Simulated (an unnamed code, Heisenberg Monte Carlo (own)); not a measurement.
**LuCr2Si2: checking a spin model with pencil and paper**

The couplings of LuCr2Si2 come from one DFT run. What ordering temperature do they give in mean field, and can the program's values be reproduced by hand?

Program: the unnamed code. Level of theory: PBE; plane-wave spin-polarised DFT, collinear, default PAW files, exchange couplings from one run's states. Results are calculated unless marked as measured.

In doubt: couplings from runs with rigid moments are approximate, which bears on exchange couplings and what follows from them; warnings of the run leave room for a lower electronic state (unnamed code), so energies may not be the lowest and differences between runs may mislead.

**1. Starting point**

It takes space group I4/mmm (No. 139, tetragonal). Conventional cell: a = 3.809 Å, b = 3.809 Å, c = 10.610 Å, α = 90.00°, β = 90.00°, γ = 90.00°. Lu has 8 Si at 2.95 Å and 8 Cr at 3.27 Å nearest. Nearest to Cr lie 4 Si at 2.39 Å and 4 Cr at 2.69 Å and 4 Lu at 3.27 Å. Nearest to Si lie 4 Cr at 2.39 Å and 1 Si at 2.41 Å and 4 Lu at 2.95 Å. Farther neighbours are not listed.

**2. The couplings**

Input file input.yaml:

```yaml
crystal:
  lattice:
    - [-1.90475, 1.90475, 5.304773]
    - [1.90475, -1.90475, 5.304773]
    - [1.90475, 1.90475, -5.304773]
  atoms:
    - { symbol: Lu, position: [0.0, 0.0, 0.0] }
    - { symbol: Cr, position: [0.75, 0.25, 0.5], spin: -1.6 }
    - { symbol: Cr, position: [0.25, 0.75, 0.5], spin: 1.6 }
    - { symbol: Si, position: [0.613472, 0.613472, 0.0] }
    - { symbol: Si, position: [0.386528, 0.386528, 0.0] }
magnetization:
  spin_polarized: true
kpoints:
  mp_grid: { grid: [12, 12, 12] }
  band_path:
    path:
      - [0.0, 0.0, 0.0]
      - [0.0, 0.0, 0.5]
      - [0.25, 0.25, 0.25]
      - [0.0, 0.5, 0.0]
      - [0.0, 0.0, 0.0]
      - [0.5, 0.5, -0.5]
      - [0.2822316371, 0.7177683629, -0.2822316371]
    npoints: 11
hamiltonian:
  xc: pbe
scf:
  occupations: { method: fermi_dirac, width: 0.1 }
  lower_state_search: "off"
output:
  write_bands: true
  eigenstates:
    nscf_kmesh: { grid: [16, 16, 16] }
    top_band: c62
    exchange_couplings: { magnetic: [{ species: Cr }] }
checkpoint:
  read: ground.run
```

Started as:

```bash
dft run input.yaml --threads 4 --pin off --max-ram 8192MiB --backend cpu --events-out ev --progress --plain --runs-dir out
```

Numbers of over 12 decimals in the logs are rounded to 6 here.

Output:

```text
[...]
k-point 0 ↑: bands = [... 27 lower, 13.9086, 13.9086, 14.2387, 15.0265, 15.4229, 15.4229, 16.2637, 17.1511, ... 4 higher]
  k-point 1 ↑: bands = [... 27 lower, 13.7600, 13.9463, 14.2795, 15.1185, 15.3472, 15.3780, 16.1766, 16.5015, ... 4 higher]
  k-point 2 ↑: bands = [... 27 lower, 13.7063, 13.9416, 14.3949, 14.9293, 15.1684, 15.2093, 15.9433, 15.9832, ... 4 higher]
  k-point 162 ↓: bands = [... 27 lower, 13.5852, 13.5852, 13.7226, 15.8055, 15.8055, 16.1743, 16.7932, 17.1681, ... 4 higher]
[key lines of the parts left out:]
SCF converged after 2 iterations
Magnetization: 0.0000 μB (30.5000 up, 30.5000 down)
Free energy (F): -22761.844525 eV
Fermi energy:    14.675694 eV
```

Wall time 5.9 min (4 threads of Arm Neoverse V2, shared host); peak memory 2.8 GiB; 23 min of CPU time.

No rotation is typed; constrained moments failed or did not fit here, and the run fell back to rigid ones.

This run about the antiferromagnetic state, at rigid moments, gave the couplings below. The convention is E = −Σ J_ij e_i·e_j over ordered pairs of unit vectors, so every pair counts twice and J > 0 favours parallel moments. The Cr atoms that carry the moments see the same couplings, so one of them stands for all; s is +1 for neighbours whose moment is parallel in this state and −1 for opposed ones.

| distance (Å) | neighbours z | s | J (meV) |
| --- | --- | --- | --- |
| 2.69 | 4 | -1 | -20.1 |
| 3.81 | 4 | +1 | 5.18 |
| 5.30 | 2 | -1 | -0.11 |
| 5.39 | 4 | +1 | 0.595 |
| 5.95 | 8 | +1 | 1.39 |
| 6.02 | 8 | -1 | 0.235 |
| 6.53 | 4 | -1 | -1.56 |
| 6.53 | 4 | -1 | -3.29 |
| 7.56 | 8 | -1 | -0.118 |
| 7.62 | 4 | +1 | 0.483 |

Shells beyond 7.62 Å are left out: from this cut on the running sum stays, over the next shells, within 2.5 % of the sum out to 11.4 Å, so closeness to the program's value is partly built in; the exercise shows the formula.

**3. Mean-field temperature**

In mean field each spin sees h = 2 J₀ m along its own direction, with J₀ = Σ z s J (the 2 comes from counting each pair twice). For classical unit spins m = coth x − 1/x with x = h/k_BT, which is x/3 for small x, so order sets in at k_BT = 2 J₀/3.

| distance (Å) | z × s × J | term (meV) | running J₀ (meV) | 2 J₀/3k_B (K) |
| --- | --- | --- | --- | --- |
| 2.69 | 4 × (-1) × (-20.1) | 80.4 | 80.4 | 622 |
| 3.81 | 4 × (+1) × (5.18) | 20.7 | 101 | 782 |
| 5.30 | 2 × (-1) × (-0.11) | 0.22 | 101 | 784 |
| 5.39 | 4 × (+1) × (0.595) | 2.38 | 104 | 802 |
| 5.95 | 8 × (+1) × (1.39) | 11.1 | 115 | 888 |
| 6.02 | 8 × (-1) × (0.235) | -1.88 | 113 | 874 |
| 6.53 | 4 × (-1) × (-1.56) | 6.24 | 119 | 922 |
| 6.53 | 4 × (-1) × (-3.29) | 13.2 | 132 | 1024 |
| 7.56 | 8 × (-1) × (-0.118) | 0.944 | 133 | 1031 |
| 7.62 | 4 × (+1) × (0.483) | 1.93 | 135 | 1046 |

With k_B = 0.08617 meV/K: T = 2 × 135.2 / (3 × 0.08617) = 1046 K. The program, summing all shells, gives 1060 K.

**4. Energies of other orders**

The energy of a collinear order is −Σ z s J a spin, with the signs s of that order. Summed by program over every pair out to 11.4 Å, against the free energies of self-consistent runs at a smearing of 0.1 eV (meV a magnetic atom, above «antiferro +−»; q in fractions of the reciprocal vectors of the smallest cell):

| typed order | from the couplings | self-consistent | largest moment (μB) |
| --- | --- | --- | --- |
| antiferro q=(0,1/2,0) +−+− | 144 | 100 | 0.58 |

**5. What came out**

```yaml
j0_from_the_table: 135 meV
mean_field_temperature_by_hand: 1046 K
mean_field_temperature_of_the_program: 1060 K
```

The table gives J₀ = 135 meV and a mean-field temperature of 1046 K, 1.3 % from the program's value. Summed by distance, the neighbours at 2.69 Å support the order most, with 80.4 meV. The couplings miss the energies of the other orders by up to 44 %; leaving out the last 1 Å of pairs moves the sums by up to 0.175 meV. Fluctuations lower the estimate: 808 K by Tyablikov, 788 K by Monte Carlo (own code), smoothed heat-capacity peak and 872 K by its susceptibility peak, against 1060 K in mean field.

**Limits.** In sibling runs with other settings (strain; 3 of 3 at rigid moments) the mean-field temperature, where this order stays the lowest by its couplings, runs from 991 to 1090 K. This exercise is set only for crystals whose listed pairs give the program's mean-field value within 4 %, so that agreement is no test of the method. Temperatures are for classical spins of fixed length. Couplings at rigid moments can miss size and sign. Moments collapsed or turned in other starts, so a Heisenberg model is a rough guide here. The cell is a computed entry of a database, at its computed volume; whether it is the phase that this substance takes at low temperature was not checked, so the results belong to this structure alone. The program's own search for lower states was off in the run that this rests on.

[Logs and program files are shortened in this print: banners, set-up blocks, solver, clock and traceback lines can be left out without a mark of their own.]

[Logs are printed without paths, hosts, clocks, repeated set-up lines and the standing remarks that a program may print on its own settings, such as how far it seeks lower states.]

[Hosts, paths, dates, database ids (printed as entryN), source tags and the programs' standing remarks are cut or masked in the printed files.]

[Where a cell is said to come from a database of computed structures, the database is the Materials Project.]
